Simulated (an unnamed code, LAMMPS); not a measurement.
# Gap against volume in glassy 71P2O5-6Al2O3-18BaO-6Fe2O3 (mol %) (100 atoms)

Density of this cell: 2.95 g/cm³. The cell holds 100 atoms: 24 P, 2 Al, 3 Ba, 2 Fe and 69 O. Its edges and angles: a = 11.260 Å, b = 11.355 Å, c = 10.703 Å, α = 90.2°, β = 87.5°, γ = 91.3°. The starting structure: 100 atoms (24 P, 2 Al, 3 Ba, 2 Fe, 69 O) placed at random at 2.81 g/cm³, melted at 4000 K for 10 ps at fixed volume with the Morse and Coulomb pair potential with partial charges (Pedone, Malavasi, Menziani, Cormack and Segre, J. Phys. Chem. B 110, 11780 (2006)). Quenched from 4000 K to 300 K at 10 K/ps and fixed volume, held 10 ps at zero pressure, then minimised at fixed cell.

Calculated with the unnamed code: Kohn-Sham DFT, PBEsol, PAW (set soft_2), plane waves; cutoff 420 eV, Γ point, fermi-dirac smearing of 0.025 eV, spin polarised, started with 2 parallel moments, ending at -10.0 μB in the cell. The relaxed cell was scaled evenly and the atoms were relaxed at each volume. The gap is that between the highest filled and the lowest empty Kohn-Sham level on the run's k-points.

| volume (Å³/atom) | gap (eV) |
| --- | --- |
| 12.301 | 0.9745 |
| 12.848 | ? |
| 13.258 | 1.154 |
| 13.668 | 1.103 |
| 14.078 | 1.046 |
| 14.488 | 0.9873 |

**Question.** Fit a straight line in ln V to the rows given and interpolate to the withheld row.

**Working.**

A volume deformation potential makes the spacing linear in u = ln(V/V0), with V0 = 13.668 Å³ the relaxed volume; v is the spacing.

```
u = ln(V/V0)  v (eV)
   -0.105361  0.9745
  -0.0304592  1.1541
           0  1.1028
   0.0295592  1.0458
   0.0582692  0.9873
```

With n = 5: mean u = -0.00959826, mean v = 1.0529, Σ(u − ū)² = 0.015837, Σ(u − ū)(v − v̄) = 0.0011455. Slope b = 0.0011455 / 0.015837 = 0.072328; intercept a = v̄ − b ū = 1.0536.

At the withheld volume u = -0.06188, and v = a + b u.

Prediction at 12.848: 1.049 eV. The run gave 0.8218 eV, so the fit is high by 0.23 eV (28 % of the value).

The rows follow a line only loosely (correlation 0.32 in size over all rows, under the 0.97 asked here), so the slope of +0.07 eV is a mean trend and no deformation potential. Among the rows given, the largest miss of the fit is at 13.258, by 0.10 eV (31 % of the range of the table).

Limits: The table spans 16 % in volume, wide for a linear law. Semilocal functionals tend to put gaps under measured ones. Only the Γ point is sampled. Atoms move by up to 1.0 Å in these relaxations, so the structure changes along the series. Defect or tail levels can set the spacing of a disordered cell. Without a Hubbard term or exact exchange, open shells on Fe are likely too delocalised. Spin–orbit coupling is left out, which matters for the levels of the heavy elements.

Wall times in the study that this comes from, which may hold more runs than are used here (unnamed code, PBEsol, spin-polarised, Ba3Al2Fe2P24O69, 100 atoms, k-mesh 1×1×1, cutoff 420 eV), all on 8 threads of Arm Neoverse V1, shared host:

| run | runs | wall time |
| --- | --- | --- |
| SCF and DOS | 1 | 53 s |
| relaxation of atoms | 5 | 4.1 to 19 min each |

[Logs are printed without paths, hosts, clocks, repeated set-up lines and the standing remarks that a program may print on its own settings, such as how far it seeks lower states.]

[Hosts, paths, dates, database ids (printed as entryN), source tags and the programs' standing remarks are cut or masked in the printed files.]
